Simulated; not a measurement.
## Phonon-limited resistivity of SmMn2Ge2 (I4/mmm)

The plan: relax SmMn2Ge2 (I4/mmm), check its phonons, and, if the lattice is stable, compute its Eliashberg function and ρ(T).

Method: DFT PBEsol, scalar-relativistic, plane waves, PAW, the trivalent lanthanide norm-conserving with 4f in the core; PAW set nc+soft_1.

**What experiment says.**

For SmMn2Ge2 (polycrystalline), “Magnetic, magneto-thermal and magneto-transport properties in SmMn2Si2-xGex compounds” (2007, arxiv:0705.2237) gives, by relaxation calorimetry: Sommerfeld coefficient γ (electronic heat capacity coefficient, C/T fit 2-15 K) 24.2 mJ/(mol K²).

## (1) Starting point

Symmetry: I4/mmm, No. 139, tetragonal system. Conventional cell: a = 4.134 Å, b = 4.134 Å, c = 11.081 Å, α = 90.00°, β = 90.00°, γ = 90.00°. Sm has 8 Ge at 3.18 Å and 8 Mn at 3.46 Å nearest. Nearest to Mn lie 4 Ge at 2.56 Å and 4 Mn at 2.92 Å and 4 Sm at 3.46 Å. Nearest to Ge lie 1 Ge at 2.52 Å and 4 Mn at 2.56 Å and 4 Sm at 3.18 Å. Farther neighbours are not listed.

## (2) Rough relaxation

The start is far from rest, so a relaxation with loose thresholds does the first part.

input.yaml reads:

```yaml
crystal:
  lattice:
    - [-2.0669526445, 2.0669526445, 5.5406980549]
    - [2.0669526445, -2.0669526445, 5.5406980549]
    - [2.0669526445, 2.0669526445, -5.5406980549]
  atoms:
    - { symbol: Sm, position: [0.0, 0.0, 0.0] }
    - { symbol: Mn, position: [0.75, 0.25, 0.5], spin: 2.83 }
    - { symbol: Mn, position: [0.25, 0.75, 0.5], spin: 2.83 }
    - { symbol: Ge, position: [0.61352123, 0.61352123, 0.0] }
    - { symbol: Ge, position: [0.38647877, 0.38647877, 0.0] }
kpoints:
  mp_grid: { grid: [6, 6, 6] }
hamiltonian:
  xc: pbesol
  pseudopotentials:
    kind: paw
    paw:
      Sm: "pseudopotentials/pbe/nc/lanthanide_3plus/Sm.nc.paw"
      folder: soft_1
    xc_functional: pbe
scf:
  occupations: { method: gaussian, width: 0.1 }
output:
  forces: true
  stress: true
  eigenvalues: true
  populations: true
magnetization:
  spin_polarized: true
relax:
  adjacent_minimum: "off"
  f_tol: 0.05
  max_steps: 80
  cell: { stress_tol: 0.5 }
```

Launch:

```sh
$ dft run input.yaml --threads 8 --pin off --max-ram 20480MiB --backend cpu --events-out ev --progress --plain --runs-dir out
```

Numbers of over 12 decimals in the logs are rounded to 6 here.

The program printed:

```text
The last accepted step is kept in <dir> (removed where the run ends without a failure and the disk answers)
basis.fft_grid_basis auto: the FFT boxes are laid along the combinations [[1, 0, 1], [0, 1, 1], [0, 0, 1]] of the cell's own vectors, 4.134, 4.134 and 6.264 Å long. The dense box has 36×36×54 points. Along the cell's own vectors, as sized, it would have 54×54×54, 2.25 times as many. Of the 16 symmetry operations that the crystal satisfies within crystal.symmetry.tolerance (time reversal apart; of a slab, those that k [...]
Sm: read from a norm-conserving record beside PAW files; such a site has no one-centre terms, and under a hybrid no exact exchange with its core (scaled_semilocal), whatever hamiltonian.pseudopotentials.frozen_core_exchange says
Engine: dft, aarch64-unknown-linux-gnu
Pseudopotentials: kind: paw
Pseudopotential: Sm, nc, valence charge 11, recommended cutoff 680.284656 eV (normal), <dir>
Pseudopotential: Mn, paw, valence charge 15, recommended cutoff 420 eV (normal), soft_1/Mn.paw
Pseudopotential: Ge, paw, valence charge 14, recommended cutoff 420 eV (normal), soft_1/Ge.paw
Functional definition: PBEsol
  exchange = pbesol_x
  correlation = pbesol_c
Crystal: 5 atoms, lattice volume = 94.686 Å³
Basis set: ecut = 680.284656 eV, 3855 PW (Γ), FFT grids on a1+a3, a2+a3, a3, exchange–correlation on 72×72×108 points (8 copies of the dense FFT grid, shifted against one another)
Bands: 45, of which v1, the nominal top of the filled ones, is band 35 counted from 1 (34 counted from 0)
Symmetry: 16 space group operations
Space group: I4/mmm (ITA 139), of the structure as read, at distance tolerance 4.6e-5 Å
Magnetic group: BNS 139.531 (UNI 1191), of the structure as read, at distance tolerance 4.6e-5 Å
k-points: 30 of 216
Non-local potential: Sm, projectors of the file, l = 0: 2, l = 1: 2, l = 2: 2, l = 3: 1
Non-local potential: Mn, projectors of the file, l = 0: 3, l = 1: 2, l = 2: 3, l = 3: 1
Non-local potential: Ge, projectors of the file, l = 0: 2, l = 1: 2, l = 2: 3, l = 3: 1
PAW form: soft (Blöchl's): semilocal exchange-correlation on the pseudo side does not see the compensation charge
PAW frozen core: Mn, regenerated for the run's functional, and the local potential with it (the file was generated under x = pbe(κ = 0.804, μ = 0.219515), c = pbe(β = 0.066725))
PAW frozen core: Ge, regenerated for the run's functional, and the local potential with it (the file was generated under x = pbe(κ = 0.804, μ = 0.219515), c = pbe(β = 0.066725))
PAW one-centre angular grid: Mn, 590 points (default); XC on 64 Gauss nodes
PAW one-centre angular grid: Ge, 590 points (default); XC on 64 Gauss nodes
Initial density: superposition of atomic densities (chi_scale 0.1, normalization cell, long waves kept (reshape's long-wave potential 0.01 eV rms))
Starting moments: Σ|m| = 5.66 μB on 2 of 5 sites
Initial wavefunctions: pseudopotential atomic-orbital guess
Functional: x = pbesol(κ = 0.804, μ = 0.123457), c = pbesol(β = 0.046)
SCF iter   1: F=—  HF=-17334.922869 eV  |F-HF|=—  |Δ(HF+E_count)|=         —  Δρ=3.76e-2 (↑3.76e-2 ↓3.13e-2)  dr2=4.56e0  dr2_m=9.55e-2  M=5.053 μB ∫|m|=5.716 μB  β_m=0.30  ethr=3.10e-3  ⟨swp⟩=6.1  Hψ=9139  notcnv=0  defer=1
Mixer restart at iter 1: flushing history
preconditioner: auto → Kerker (q_TF=auto, 2.588 Å⁻¹)  [metal: Δε(μ)=0.001 eV  Ē_g=15.592 eV  σ=0.100 eV  W_gap=0.00  n_scr=32 (ndim 8)  ℏωp=27.3 eV  f_vac=0.000  D(μ)=4.37/eV (n_scr^D=32)]
spin=Collinear: Kerker preconditioning applied to the charge; magnetization (m = ρ↑ − ρ↓) channel mixes plain (no charge-response kernel on spin).
SCF iter   2: F=—  HF=-17333.395399 eV  |F-HF|=—  |Δ(HF+E_count)|=    1.53e0  Δρ=1.42e-2 (↑1.26e-2 ↓1.42e-2)  dr2=4.16e-1  dr2_m=6.08e-2  M=5.122 μB ∫|m|=5.820 μB  β_m=0.34  ethr=3.10e-3  ⟨swp⟩=2.0  Hψ=4127  notcnv=0  defer=205
SCF iter   3: F=—  HF=-17333.569218 eV  |F-HF|=—  |Δ(HF+E_count)|=   1.74e-1  Δρ=1.23e-2 (↑1.23e-2 ↓8.72e-3)  dr2=1.93e-1  dr2_m=3.18e-2  M=5.089 μB ∫|m|=5.854 μB  β_m=0.67  ethr=6.03e-4  ⟨swp⟩=2.2  Hψ=3860  notcnv=0  defer=206
SCF iter   4: F=—  HF=-17334.083003 eV  |F-HF|=—  |Δ(HF+E_count)|=         —  Δρ=1.39e-2 (↑1.39e-2 ↓7.34e-3)  dr2=4.51e-1  dr2_m=1.43e-2  M=5.029 μB ∫|m|=5.903 μB  β_m=0.67  ethr=2.79e-4  ⟨swp⟩=2.0  Hψ=4459  notcnv=0  defer=205
Mixer restart at iter 4: flushing history
SCF iter   5: F=—  HF=-17334.345240 eV  |F-HF|=—  |Δ(HF+E_count)|=   2.62e-1  Δρ=1.22e-2 (↑1.22e-2 ↓5.25e-3)  dr2=7.90e-2  dr2_m=5.46e-2  M=4.736 μB ∫|m|=5.646 μB  β_m=0.57  ethr=2.79e-4  ⟨swp⟩=2.4  Hψ=5400  notcnv=0  defer=201
SCF iter   6: F=—  HF=-17334.302889 eV  |F-HF|=—  |Δ(HF+E_count)|=   4.24e-2  Δρ=3.34e-3 (↑2.59e-3 ↓3.34e-3)  dr2=5.53e-2  dr2_m=4.54e-3  M=4.828 μB ∫|m|=5.725 μB  β_m=0.78  ethr=1.15e-4  ⟨swp⟩=2.0  Hψ=5040  notcnv=0  defer=200
SCF iter   7: F=—  HF=-17334.295061 eV  |F-HF|=—  |Δ(HF+E_count)|=   7.83e-3  Δρ=2.19e-3 (↑2.19e-3 ↓2.00e-3)  dr2=1.14e-2  dr2_m=1.20e-4  M=4.877 μB ∫|m|=5.756 μB  β_m=0.86  ethr=8.01e-5  ⟨swp⟩=2.0  Hψ=3657  notcnv=0  defer=201
SCF iter   8: F=—  HF=-17334.295637 eV  |F-HF|=—  |Δ(HF+E_count)|=   5.76e-4  Δρ=1.09e-3 (↑8.61e-4 ↓1.09e-3)  dr2=5.89e-4  dr2_m=7.60e-4  M=4.930 μB ∫|m|=5.808 μB  β_m=0.93  ethr=1.65e-5  ⟨swp⟩=2.0  Hψ=3551  notcnv=0  defer=201
SCF iter   9: F=—  HF=-17334.296446 eV  |F-HF|=—  |Δ(HF+E_count)|=   8.08e-4  Δρ=1.77e-3 (↑1.77e-3 ↓2.90e-4)  dr2=2.85e-3  dr2_m=8.21e-4  M=4.966 μB ∫|m|=5.842 μB  β_m=0.93  ethr=8.54e-7  ⟨swp⟩=2.0  Hψ=4912  notcnv=0  defer=200
SCF iter  10: F=—  HF=-17334.296097 eV  |F-HF|=—  |Δ(HF+E_count)|=   3.49e-4  Δρ=9.34e-4 (↑9.34e-4 ↓1.40e-4)  dr2=1.07e-3  dr2_m=1.83e-4  M=4.969 μB ∫|m|=5.846 μB  β_m=0.69  ethr=8.54e-7  ⟨swp⟩=2.0  Hψ=4143  notcnv=0  defer=200
SCF iter  11: F=—  HF=-17334.295829 eV  |F-HF|=—  |Δ(HF+E_count)|=   2.68e-4  Δρ=1.74e-4 (↑1.74e-4 ↓4.91e-5)  dr2=5.66e-5  dr2_m=4.09e-6  M=4.970 μB ∫|m|=5.847 μB  β_m=0.85  ethr=8.54e-7  ⟨swp⟩=3.0  Hψ=4754  notcnv=0  defer=200
SCF iter  12: F=—  HF=-17334.295816 eV  |F-HF|=—  |Δ(HF+E_count)|=   1.29e-5  Δρ=2.05e-5 (↑2.05e-5 ↓1.58e-5)  dr2=1.61e-6  dr2_m=1.50e-8  M=4.970 μB ∫|m|=5.847 μB  β_m=0.92  ethr=8.20e-8  ⟨swp⟩=2.1  Hψ=3252  notcnv=0  defer=200
SCF iter  13: F=—  HF=-17334.391720 eV  |F-HF|=—  |Δ(HF+E_count)|=         —  Δρ=2.34e-2 (↑2.34e-2 ↓1.93e-2)  dr2=2.18e-2  dr2_m=3.93e-1  M=5.842 μB ∫|m|=6.621 μB  β_m=1.00  ethr=2.34e-9  ⟨swp⟩=2.6  Hψ=4228  notcnv=0  defer=200
Mixer restart at iter 13: flushing history
[...]
iter 11 did not close the SCF: its close was put off until two iterations running show no level that it waits for move by more than its bar (scf_convergence_deferred on its scf_iter line)
SCF iter  11: F=-17335.015834 eV  HF=-17335.015834 eV  |F-HF|=5.88e-9  |Δ(HF+E_count)|=   2.15e-9  Δρ=1.32e-6 (↑1.17e-6 ↓1.32e-6)  dr2=6.47e-9  dr2_m=9.60e-12  M=3.632 μB ∫|m|=4.398 μB  β_m=0.97  ethr=3.24e-11  ⟨swp⟩=1.9  Hψ=6376  notcnv=0
SCF iter  12: F=-17335.015834 eV  HF=-17335.015834 eV  |F-HF|=1.64e-10  |Δ(HF+E_count)|=  5.78e-10  Δρ=2.18e-7 (↑2.18e-7 ↓1.87e-7)  dr2=1.91e-10  dr2_m=3.31e-13  M=3.632 μB ∫|m|=4.398 μB  ethr=9.37e-12  ⟨swp⟩=1.1  Hψ=5824  notcnv=0
SCF 3 converged in 12 iterations: F = -17335.015834 eV  dr2 = 1.91e-10
relax step   3: F+E_penalty+E_count = -17335.01583368 eV  Δ(F+E_penalty+E_count) = -6.577e-2 eV  max|allowed force component| = 9.127e-2 eV/Å  Δτ_max = 0.0561 Å  P = +1.563 GPa  Ω = 81.187 Å³  energy of the carried Pulay correction = +6.098e-4 eV  (12 SCF iters, dr2 threshold 5.00e-7 eV, accepted)
[...]
relax step   4: F+E_penalty+E_count = -17335.02241040 eV  Δ(F+E_penalty+E_count) = -6.577e-3 eV  max|allowed force component| = 4.054e-3 eV/Å  Δτ_max = 0.0108 Å  P = -0.153 GPa  Ω = 82.322 Å³  energy of the carried Pulay correction = +5.549e-4 eV  (9 SCF iters, dr2 threshold 5.00e-7 eV, accepted)
Initial wavefunctions: pseudopotential atomic-orbital guess (no wavefunctions were taken with the density)
iter 1 solved again at ethr=3.17e-8 eV; its pass at ethr=3.10e-3 eV (dr2=2.19e-5 eV) is discarded
SCF iter   1: F=—  HF=-17335.021915 eV  |F-HF|=—  |Δ(HF+E_count)|=         —  Δρ=2.83e-5 (↑2.83e-5 ↓2.48e-5)  dr2=4.27e-7  dr2_m=4.14e-8  M=3.673 μB ∫|m|=4.447 μB  β_m=0.65  ethr=3.17e-8  ⟨swp⟩=5.4  Hψ=18738  notcnv=0
preconditioner: auto → Kerker (q_TF=auto, 2.377 Å⁻¹)  [metal: Δε(μ)=0.027 eV  Ē_g=16.473 eV  σ=0.100 eV  W_gap=0.15  n_scr=16 (ndim 8)  ℏωp=29.2 eV  f_vac=0.000  D(μ)=3.12/eV (n_scr^D=32)]
spin=Collinear: Kerker preconditioning applied to the charge; magnetization (m = ρ↑ − ρ↓) channel mixes plain (no charge-response kernel on spin).
SCF iter   2: F=—  HF=-17335.022013 eV  |F-HF|=—  |Δ(HF+E_count)|=   9.80e-5  Δρ=1.28e-5 (↑1.28e-5 ↓1.14e-5)  dr2=1.04e-7  dr2_m=1.63e-8  M=3.673 μB ∫|m|=4.446 μB  β_m=0.55  ethr=6.18e-10  ⟨swp⟩=2.5  Hψ=4562  notcnv=0
SCF iter   3: F=—  HF=-17335.022013 eV  |F-HF|=—  |Δ(HF+E_count)|=   7.36e-8  Δρ=4.05e-6 (↑4.05e-6 ↓3.63e-6)  dr2=1.05e-8  dr2_m=8.29e-10  M=3.673 μB ∫|m|=4.446 μB  β_m=0.58  ethr=1.51e-10  ⟨swp⟩=2.0  Hψ=4225  notcnv=0
SCF iter   4: F=—  HF=-17335.022013 eV  |F-HF|=—  |Δ(HF+E_count)|=   1.42e-8  Δρ=1.56e-6 (↑1.56e-6 ↓1.30e-6)  dr2=6.63e-9  dr2_m=2.50e-11  M=3.673 μB ∫|m|=4.446 μB  β_m=0.79  ethr=1.52e-11  ⟨swp⟩=2.2  Hψ=4376  notcnv=0
SCF iter   5: F=—  HF=-17335.022013 eV  |F-HF|=—  |Δ(HF+E_count)|=   1.30e-8  Δρ=1.35e-6 (↑5.45e-7 ↓1.35e-6)  dr2=4.32e-9  dr2_m=4.42e-10  M=3.673 μB ∫|m|=4.447 μB  β_m=0.89  ethr=9.61e-12  ⟨swp⟩=2.0  Hψ=4495  notcnv=0
SCF iter   6: F=—  HF=-17335.022013 eV  |F-HF|=—  |Δ(HF+E_count)|=   2.35e-9  Δρ=8.82e-7 (↑8.82e-7 ↓8.44e-7)  dr2=3.84e-9  dr2_m=2.39e-12  M=3.673 μB ∫|m|=4.447 μB  β_m=0.89  ethr=6.26e-12  ⟨swp⟩=2.0  Hψ=4210  notcnv=0
SCF iter   7: F=-17335.022013 eV  HF=-17335.022013 eV  |F-HF|=9.79e-10  |Δ(HF+E_count)|=  9.64e-10  Δρ=6.08e-7 (↑4.19e-7 ↓6.08e-7)  dr2=9.33e-10  dr2_m=8.62e-12  M=3.673 μB ∫|m|=4.447 μB  ethr=5.57e-12  ⟨swp⟩=3.9  Hψ=10680  notcnv=0
SCF 5 converged in 7 iterations: F = -17335.022013 eV  dr2 = 9.33e-10
relax step   5: F+E_penalty+E_count = -17335.02201277 eV  Δ(F+E_penalty+E_count) = +3.976e-4 eV  max|allowed force component| = 3.653e-3 eV/Å  Δτ_max = 0.0000 Å  P = -0.154 GPa  Ω = 82.322 Å³  stress off target by 1.71e-1 GPa  SCF on the basis re-selected at this cell (its energy is not comparable with the rows above)  (7 SCF iters)
basis re-selected at this cell: Δ(F+E_penalty+E_count) = +3.976e-4 eV, ΔP = -0.001 GPa vs the last step (what re-selecting the basis moved, of the pressure what is left beyond the Pulay correction that the steps carried, after the strain that the cell walked since its last selection, with what the two solves' SCF thresholds leave and, on support functions, any second-order correction that the steps lacked; it is no m [...]
SCF converged after 7 iterations
Magnetization: 3.6731 μB (36.3366 up, 32.6634 down)
Absolute magnetization: 4.4443 μB (∫|ρ↑−ρ↓|, with the PAW one-centre terms)
Spin contamination: 0.1958 ħ² per cell (⟨S²⟩ above its minimum at these occupations)
Per-site moments (μB) at R_I (Å): [(-0.073432, 1.265109), (1.893684, 0.987004), (1.893684, 0.987004), (-0.059924, 0.987004), (-0.059924, 0.987004)]
Free energy (F): -17335.022013 eV
Harris-Foulkes:  -17335.022013 eV  (|F-HF|=9.79e-10)
Internal energy: -17335.006433 eV  (E = F + TS)
E sigma→0 (E₀):  -17335.014223 eV
Entropy (-TS):   -0.015580 eV (-3.116 meV/atom)
Fermi energy:    14.476718 eV
--- Per-component energies (eV) ---
  E_band       = -645.264795
  E_kinetic    = 1090.633945
  E_local      = -9242.093403  (includes V_loc(G=0)·N_el)
  E_nonlocal   = 1392.762331
  E_hartree    = 4000.332866
  E_xc         = -633.744233
  E_vxc        = -602.433024  (∫ρ·V_xc dr)
  E_paw        = -6541.794378  (= ΣΔE_a)
  E_vpaw       = -1284.797533  (= ΣTr[D̂ρ^β])
  E_aug_tail   = 0.000040  (compensation charges beyond the density's cutoff)
  E_ewald      = -7403.278777
  E_core_change = 2.175177  (= ΣΔE_core)
  E_smearing   = -0.015580  (= −TS)
  E_closure    = -0.000000  (closes the sum)
  Σ components = -17335.022013   (vs F -17335.022013, Δ=0.00e0)
--- Forces (eV/Å), atoms counted from 1 ---
  atom   1  Sm    -0.00000000     0.00000000    -0.00000000
  atom   2  Mn     0.00000000    -0.00000000    -0.00000000
  atom   3  Mn    -0.00000000    -0.00000000     0.00000000
  atom   4  Ge    -0.00000000    -0.00000000     0.00365327
  atom   5  Ge     0.00000000     0.00000000    -0.00365327
  max |Σ_I F_I| component: 2.60e-18 eV/Å
--- Stress (GPa, compression-positive) ---
       -0.170578       0.000000       0.000000
        0.000000      -0.170578      -0.000000
        0.000000       0.000000      -0.122278
  P = ⅓ Tr σ = -0.1545 GPa (-1.545 kbar)
--- Band table (eV; the first three rows and the last of 60) ---
  k-point 0 ↑: bands = [... 31 lower, 13.2363, 13.3833, 13.8817, 13.9314, 13.9457, 13.9457, 15.1059, 17.1568, ... 6 higher]
  k-point 1 ↑: bands = [... 31 lower, 13.2299, 13.3717, 13.6236, 13.6674, 13.9088, 14.0546, 15.0370, 15.3183, ... 6 higher]
  k-point 2 ↑: bands = [... 31 lower, 12.6794, 12.8172, 13.3161, 13.4128, 13.6509, 14.1107, 15.1275, 15.4102, ... 6 higher]
  k-point 29 ↓: bands = [... 31 lower, 13.3102, 14.0102, 15.9231, 15.9231, 16.3228, 16.4878, 16.5282, 17.5914, ... 6 higher]
--- Relaxed structure (4 steps of the walk, 4 accepted, 1 SCFs on fresh bases) ---
  F+E_penalty+E_count = -17335.02201277 eV   max|allowed force component| = 3.653e-3 eV/Å   (the final SCF, on the basis selected at the relaxed cell)
  cell:  # Å, volume = 82.3220 Å³
    - [-1.963733, 1.963733, 5.336927]
    - [1.963733, -1.963733, 5.336927]
    - [1.963733, 1.963733, -5.336927]
  atoms:
    - { symbol: Sm, position: [3.4439628448746533e-19, 3.4439628448746634e-19, 0] }
    - { symbol: Mn, position: [0.750000, 0.250000, 0.500000] }
    - { symbol: Mn, position: [0.250000, 0.750000, 0.500000] }
    - { symbol: Ge, position: [0.621921, 0.621921, 0] }
    - { symbol: Ge, position: [0.378079, 0.378079, 0] }
--- Löwdin populations: 5 sites ---
  site symbol       q [e]    m [muB]
     0     Sm     10.8179    -0.1610
     1     Mn     14.3997     2.0805
     2     Mn     14.3997     2.0805
     3     Ge     14.4995    -0.1591
     4     Ge     14.4995    -0.1591
  spilling = 0.005561 (of n_electrons = 69.000000)
```

Run time: 34 s. Hardware: 8 threads of Arm Neoverse V2, shared host; peak memory 1 GiB; 4.2 min of CPU time.

Relaxation path:

| step | energy less that of the first step (eV) | largest force component (eV/Å) | pressure (GPa) | volume (Å³) |
| --- | --- | --- | --- | --- |
| 1 | 0.0000 | 1.1431 | -12.46 | 94.69 |
| 2 | -0.6542 | 0.8901 | -2.28 | 83.69 |
| 3 | -0.7200 | 0.0913 | 1.56 | 81.19 |
| 4 | -0.7266 | 0.0041 | -0.15 | 82.32 |
| 5* | -0.7262 | 0.0037 | -0.15 | 82.32 |

Relaxation steps marked * repeat the geometry before them on a plane-wave basis chosen anew for their cell, so energy and pressure can jump there.

Forces are held to the 16 operations that the run works with; a distortion that breaks them can't arise in this run.

| conventional cell, symmetrised | before | after | change |
| --- | --- | --- | --- |
| a (Å) | 4.134 | 3.927 | -5.0 % |
| b (Å) | 4.134 | 3.927 | -5.0 % |
| c (Å) | 11.081 | 10.674 | -3.7 % |
| volume (Å³/atom) | 18.94 | 16.46 | -13.1 % |

The atoms that moved most (Å, as changes of fractional coordinates times the final cell):

| atom | dx | dy | dz | length |
| --- | --- | --- | --- | --- |
| Ge4 | 0.000 | 0.000 | 0.090 | 0.090 |
| Ge5 | 0.000 | 0.000 | -0.090 | 0.090 |

Final coordinates:

```cif
data_structure
_symmetry_space_group_name_H-M 'P 1'
_symmetry_Int_Tables_number 1
_cell_length_a 6.0163
_cell_length_b 6.0163
_cell_length_c 6.0163
_cell_angle_alpha 141.899
_cell_angle_beta 141.899
_cell_angle_gamma 54.982
_cell_volume 82.32
loop_
_atom_site_label
_atom_site_type_symbol
_atom_site_fract_x
_atom_site_fract_y
_atom_site_fract_z
_atom_site_occupancy
Sm1 Sm 0.00000 0.00000 0.00000 1
Mn2 Mn 0.75000 0.25000 0.50000 1
Mn3 Mn 0.25000 0.75000 0.50000 1
Ge4 Ge 0.62192 0.62192 0.00000 1
Ge5 Ge 0.37808 0.37808 0.00000 1
```

This step gave:

* magnetization: 3.673 μB
* absolute magnetization: 4.444 μB
* site moments: -0.07343, 1.894, 1.894, -0.05992, -0.05992 μB
* pressure: -0.1545 GPa
* volume per atom: 16.46 Å³/atom
* metallic on mesh: yes
* gap on the k-mesh: 0 eV

The largest force is now 0.0037 eV/Å and the largest stress component 0.17 GPa.

## (3) Relaxation

The structure is brought to rest under this functional.

input.yaml, the sections that differ from step 2:

```yaml
crystal:
  lattice:
    - [-1.9637330956, 1.9637330956, 5.3369267349]
    - [1.9637330956, -1.9637330956, 5.3369267349]
    - [1.9637330956, 1.9637330956, -5.3369267349]
  atoms:
    - { symbol: Sm, position: [0.0, 0.0, 0.0] }
    - { symbol: Mn, position: [0.75, 0.25, 0.5], spin: 2.08 }
    - { symbol: Mn, position: [0.25, 0.75, 0.5], spin: 2.08 }
    - { symbol: Ge, position: [0.6219213032, 0.6219213032, 0.0] }
    - { symbol: Ge, position: [0.3780786968, 0.3780786968, 0.0] }
kpoints:
  mp_grid: { grid: [10, 10, 10] }
relax:
  adjacent_minimum: "off"
  f_tol: 0.005
  max_steps: 80
  cell: { stress_tol: 0.05 }
# hamiltonian, scf, output, magnetization: as in step 2
```

The program printed:

```text
[the first part of the log is left out]
  atom   4  Ge     0.00000000     0.00000000    -0.00037402
  atom   5  Ge     0.00000000     0.00000000     0.00037402
  max |Σ_I F_I| component: 2.78e-17 eV/Å
--- Stress (GPa, compression-positive) ---
       -0.000201       0.000000       0.000000
        0.000000      -0.000201       0.000000
       -0.000000       0.000000      -0.001249
  P = ⅓ Tr σ = -0.0006 GPa (-0.006 kbar)
--- Band table (eV; the first three rows and the last of 204) ---
[...]
- [1.961141, -1.961141, 5.351140]
    - [1.961141, 1.961141, -5.351140]
  atoms:
    - { symbol: Sm, position: [0, 0, 0] }
    - { symbol: Mn, position: [0.750000, 0.25, 0.5] }
    - { symbol: Mn, position: [0.25, 0.750000, 0.5] }
    - { symbol: Ge, position: [0.621616, 0.621616, 0] }
    - { symbol: Ge, position: [0.378384, 0.378384, 0] }
--- Löwdin populations: 5 sites ---
  site symbol       q [e]    m [muB]
     0     Sm     10.8197    -0.1585
     1     Mn     14.3969     2.1223
     2     Mn     14.3969     2.1223
     3     Ge     14.5014    -0.1572
     4     Ge     14.5014    -0.1572
  spilling = 0.005563 (of n_electrons = 69.000000)
```

Elapsed: 68 s, on 8 threads; peak memory 1.3 GiB.

Relaxation path:

| step | energy less that of the first step (eV) | largest force component (eV/Å) | pressure (GPa) | volume (Å³) |
| --- | --- | --- | --- | --- |
| 1 | 0.0000 | 0.0358 | 0.02 | 82.32 |
| 2 | -0.0003 | 0.0129 | 0.11 | 82.26 |
| 3 | -0.0004 | 0.0010 | -0.04 | 82.35 |
| 4 | -0.0004 | 0.0004 | 0.00 | 82.32 |
| 5 | -0.0004 | 0.0004 | 0.00 | 82.32 |

The log counts 1 steps on a newly chosen plane-wave basis, not all of them marked here; energy and pressure can jump at such steps.

| conventional cell, symmetrised | before | after | change |
| --- | --- | --- | --- |
| a (Å) | 3.927 | 3.922 | -0.1 % |
| b (Å) | 3.927 | 3.922 | -0.1 % |
| c (Å) | 10.674 | 10.702 | +0.3 % |
| volume (Å³/atom) | 16.46 | 16.46 | +0.0 % |

Final coordinates:

```xyz
5
Lattice="-1.9611 1.9611 5.3511 1.9611 -1.9611 5.3511 1.9611 1.9611 -5.3511" Properties=species:S:1:pos:R:3 pbc="T T T"
Sm    0.0000    0.0000    0.0000
Mn    0.0000    1.9611    2.6756
Mn    1.9611    0.0000    2.6756
Ge    0.0000    0.0000    6.6527
Ge    0.0000    0.0000    4.0496
```

This step gave:

| Quantity | Value |
| --- | --- |
| magnetization | 3.765 μB |
| absolute magnetization | 4.523 μB |
| site moments | -0.07214, 1.932, 1.932, -0.05945, -0.05945 μB |
| pressure | -5.50e-4 GPa |

The largest force is now 3.7e-4 eV/Å and the largest stress component 0.0012 GPa.

(Part 1 of 3 ends here.)

[Logs are printed without paths, hosts, clocks, repeated set-up lines and the standing remarks that a program may print on its own settings, such as how far it seeks lower states.]

[Hosts, paths, dates, database ids (printed as entryN), source tags and the programs' standing remarks are cut or masked in the printed files.]
